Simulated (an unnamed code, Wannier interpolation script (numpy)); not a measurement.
# Mo: Hall response at cheaper and tighter settings, part 2 of 2

Aim: repeat the whole chain for Mo with tighter settings, and see what each step buys.

unnamed code; PBE, plane waves, spinors with spin–orbit coupling; Wannier interpolation.

So far. Step 8 (The state with spin–orbit coupling, the unnamed code): Against the run before, the free energy moves by 1.4 meV an atom.

## (9) Wannier functions

Level of this step: PBE plane-wave DFT on spinors with spin-orbit coupling, PAW potentials; Wannier functions (unnamed code).

The Wannier step is made anew for this run.

Trial orbitals: Mo 5s, Mo 5p and Mo 4d (18 spinor functions). The windows are counted from the Fermi energy of the run before: outer to 39.9 eV above it, frozen to 4.0 eV.

input.yaml reads:

```yaml
crystal:
  lattice:
    - [-1.573415, 1.573415, 1.573415]
    - [1.573415, -1.573415, 1.573415]
    - [1.573415, 1.573415, -1.573415]
  atoms:
    - { symbol: Mo, position: [0.0, 0.0, 0.0] }
kpoints:
  mp_grid: { grid: [12, 12, 12] }
scf:
  occupations: { method: fermi_dirac, width: 0.05 }
  n_extra_bands: 14
  max_iter: 120
hamiltonian:
  xc: pbe
magnetization:
  noncollinear: true
  spin_orbit: true
checkpoint:
  read: ck
output:
  wannier:
    kmesh: [8, 8, 8]
    projections:
      - { species: Mo, l: s, shell: 5 }
      - { species: Mo, l: p, shell: 5 }
      - { species: Mo, l: d, shell: 4 }
    seedname: w
    disentanglement: { window: [13.8, 61.03], frozen_window: [13.8, 25.14] }
```

Command:

```console
dft run input.yaml --threads 2 --pin off --max-ram 5120MiB --backend cpu --events-out ev --progress --plain --runs-dir out
```

Numbers of over 12 decimals in the logs are rounded to 6 here.

The log of the run:

```text
[...]
Crystal: 1 atoms, lattice volume = 15.581 Å³
Basis set: ecut = 420 eV, 321 PW (Γ)
Bands: 28, of which v1, the nominal top of the filled ones, is band 14 counted from 1 (13 counted from 0)
Symmetry: 48 space group operations + 48 with time reversal
[...]
k-points: 72 of 1728
Projection manifold: j_resolved (fully-relativistic pseudo-atomic orbitals)
[...]
k-point 0: bands = [... 10 lower, 19.7714, 19.7714, 19.7714, 19.7714, 19.9119, 19.9119, 22.8617, 22.8617, ... 10 higher]
  k-point 1: bands = [... 10 lower, 19.6342, 19.6342, 19.7843, 19.7843, 20.1218, 20.1218, 22.6225, 22.6225, ... 10 higher]
  k-point 2: bands = [... 10 lower, 19.2105, 19.2105, 19.6345, 19.6345, 20.9508, 20.9508, 22.2869, 22.2869, ... 10 higher]
  k-point 71: bands = [... 10 lower, 15.7282, 15.7282, 25.1212, 25.1212, 25.1212, 25.1212, 25.3235, 25.3235, ... 10 higher]
[key lines of the parts left out:]
SCF converged after 2 iterations
Magnetization: |M| = 0.0000 μB,  M = (+0.0000, +0.0000, +0.0000) μB
Free energy (F): -4957.207386 eV
Fermi energy:    21.144003 eV
```

It took 18 s on 2 threads of Arm Neoverse V2, shared host; peak memory 1.1 GiB.

The run warns that some states missed the solver's threshold; the test on the path below shows whether that reached the model.

The run wrote the overlaps, projections and energies for the next step.

## (10) Sums over the zone

The script again builds its own model from the overlaps and sums it.

berry.in reads:

```
seed = w
model = projections
fermi_energy = 21.14401
temperature = 300
threads = 2
electrons = 6
meshes = 32 32 32  72 72 72  112 112 112
reduce_mesh = true
outer_window = 13.8 60.65
frozen_window = 13.8 25.14
subspace_iterations = 15
spread_steps = 150
start = atomic
broadening = 0.1
bands_file = bands.tsv
path = 0 0 0  0.5 -0.5 0.5  -0 0 0.5  0 0 0  0.25 0.25 0.25  0.5 -0.5 0.5
check_window = 1.5
```

Command:

```console
python berry.py berry.in
```

The log of the run:

```text
Wannier interpolation of Berry-phase quantities

 bands 46, functions 18, k-points 512 (8 8 8), neighbours 12
 states in the outer window: 30 to 36; frozen: 8 to 12
 subspace: Omega_I = 17.3155 A^2 after 15 iterations; least singular value of the projections 2.20e-02; spread descent 17 steps; share on the trial orbitals 0.9905
 total spread 28.1916 A^2
   n      centre (A)                     spread (A^2)
   1    0.0000    0.0000    0.0000     2.0395
   2    0.0000    0.0000    0.0000     2.0395
   3    0.0000    0.0000    0.0000     2.4061
   4    0.0000    0.0000    0.0000     2.4061
   5    0.0000    0.0000    0.0000     2.4062
   6    0.0000    0.0000    0.0000     2.4062
[...]
sums are averaged over 96 operations of the point group (48 with time reversal)
 Fermi level of the model for 6 electrons at 300 K: 21.2081 eV (+64 meV from the typed one)

 bands on the path within 1.5 eV of the Fermi level: miss against the run's own, r.m.s. 3.5 meV, largest 14 meV (408 levels)
 model ready after 14 s

 anomalous Hall conductivity at the Fermi level (S/cm)
   mesh            T = 0: yz          zx          xy    |  T: yz          zx          xy       seconds   points summed
   32   32   32          0.0         0.0         0.0  |         0.0         0.0         0.0       7.7     32768
   72   72   72          0.0         0.0         0.0  |         0.0         0.0         0.0       4.3     17920
  112  112  112          0.0         0.0         0.0  |         0.0         0.0         0.0      12.4     53248
 mesh 32 32 32: spin Hall z:xy x:yz y:zx    -258.7    -258.7    -258.7; orbital    4969.1    4969.1    4969.1; Nernst   0.000   0.000   0.000
 mesh 72 72 72: spin Hall z:xy x:yz y:zx    -264.7    -264.7    -264.7; orbital    4962.0    4962.0    4962.0; Nernst   0.000   0.000   0.000
 mesh 112 112 112: spin Hall z:xy x:yz y:zx    -266.3    -266.3    -266.3; orbital    4966.4    4966.4    4966.4; Nernst   0.000   0.000   0.000
 largest part removed by the averaging on the shifted mesh 32 32 32 (noise of model and mesh): ahc 0, shc 7, ohc 70

 at the Fermi level, T = 300 K: states below 5.999, density of states 0.580 /eV a cell
[...]
plasma energies xx yy zz (eV):    8.388    8.388    8.388
[...]
spin Hall conductivity ((hbar/e) S/cm); rows current, columns field
   x         0.0        0.0        0.0
             0.0        0.0     -266.3
             0.0      266.3        0.0
   y         0.0        0.0      266.3
             0.0        0.0        0.0
          -266.3        0.0        0.0
   z         0.0     -266.3        0.0
           266.3        0.0        0.0
             0.0        0.0        0.0
 orbital (atom-centred) Hall conductivity ((hbar/e) S/cm); rows current, columns field
   x         0.0        0.0        0.0
             0.0        0.0     4966.4
             0.0    -4966.4        0.0
   y         0.0        0.0    -4966.4
             0.0        0.0        0.0
          4966.4        0.0        0.0
   z         0.0     4966.4        0.0
         -4966.4        0.0        0.0
             0.0        0.0        0.0
[...]
done after 39 s
```

Run time: 39 s. Hardware: 2 threads; peak memory 0.99 GiB; 65 s of CPU time.

Counting electrons on the dense mesh moves the Fermi energy by +64 meV from the typed one; the mesh and smearing of the self-consistent run and the miss of the model all enter. All sums of the script use the moved value.

The model follows the run's bands within 1.5 eV of the Fermi energy to 3.5 meV r.m.s. and 14 meV at worst, inside the 50 and 400 meV that were set as limits.

On the meshes from coarse to fine the spin Hall component z:xy at 300 K reads -259, -265 and -266 (hbar/e) S/cm. The last step changes it by under 1 %, so at the Fermi energy the sum has settled for this model.

## (11) Side by side

```tsv
run	spin Hall conductivity ((hbar/e) S/cm)	miss along the path near the Fermi energy, r.m.s. (eV)	core-minutes
420 eV, SCF 9×9×9, Wannier 6×6×6	-265	0.00815	1.6
420 eV, SCF 12×12×12, Wannier 8×8×8	-266	0.00346	2.0
```

The runs together, line z:xy. Spin Hall conductivity, z:xy against shift of the Fermi energy, zero at the neutral filling; values in (hbar/e) S/cm:

```tsv
shift of the Fermi energy (eV)	420 eV, SCF 9×9×9, Wannier 6×6×6	420 eV, SCF 12×12×12, Wannier 8×8×8
-1.50	-289	-278
-1.40	-341	-346
-1.35	-325	-327
-1.25	-350	-346
-1.20	-380	-374
-1.10	-419	-418
-1.00	-406	-410
-0.95	-395	-399
-0.85	-374	-380
-0.75	-358	-364
-0.70	-351	-357
-0.60	-337	-343
-0.55	-329	-335
-0.45	-310	-315
-0.35	-294	-299
-0.30	-288	-292
-0.20	-279	-282
-0.10	-271	-274
-0.05	-269	-270
0.00	-265	-266
0.05	-263	-262
0.10	-260	-259
0.20	-253	-250
0.30	-242	-238
0.35	-237	-232
0.45	-230	-222
0.55	-224	-214
0.60	-221	-210
0.70	-215	-204
0.75	-214	-200
0.85	-206	-195
0.95	-198	-189
1.00	-193	-185
1.10	-181	-172
1.20	-185	-167
1.25	-163	-145
1.35	-25.9	-24.3
1.40	85.9	95.5
1.50	176	199
```

## (12) Outcome

* spin Hall conductivity z:xy, 420 eV, SCF 9×9×9, Wannier 6×6×6: -265 (hbar/e) S/cm
* spin Hall conductivity z:xy, 420 eV, SCF 12×12×12, Wannier 8×8×8: -266 (hbar/e) S/cm

In words: Runs whose values don't stand are left out. From the first to the last of the runs compared the spin Hall conductivity goes from -265 to -266 (hbar/e) S/cm, at 1.3 times the cost; the last two runs agree within 1 %. The key l_leaves_out is set in some of the runs alone, so the orbital Hall values in their logs rest on different operators. Only the intrinsic part is computed; wherever there are carriers, scattering adds side-jump and skew parts of either sign.

[Logs and program files are shortened in this print: banners, set-up blocks, solver, clock and traceback lines can be left out without a mark of their own.]

[Logs are printed without paths, hosts, clocks, repeated set-up lines and the standing remarks that a program may print on its own settings, such as how far it seeks lower states.]

[Hosts, paths, dates, database ids (printed as entryN), source tags and the programs' standing remarks are cut or masked in the printed files.]

[Where a cell is said to come from a database of computed structures, the database is the Materials Project.]

[Lattice constants of own cells that a recipe calls measured were typed without a cited source.]
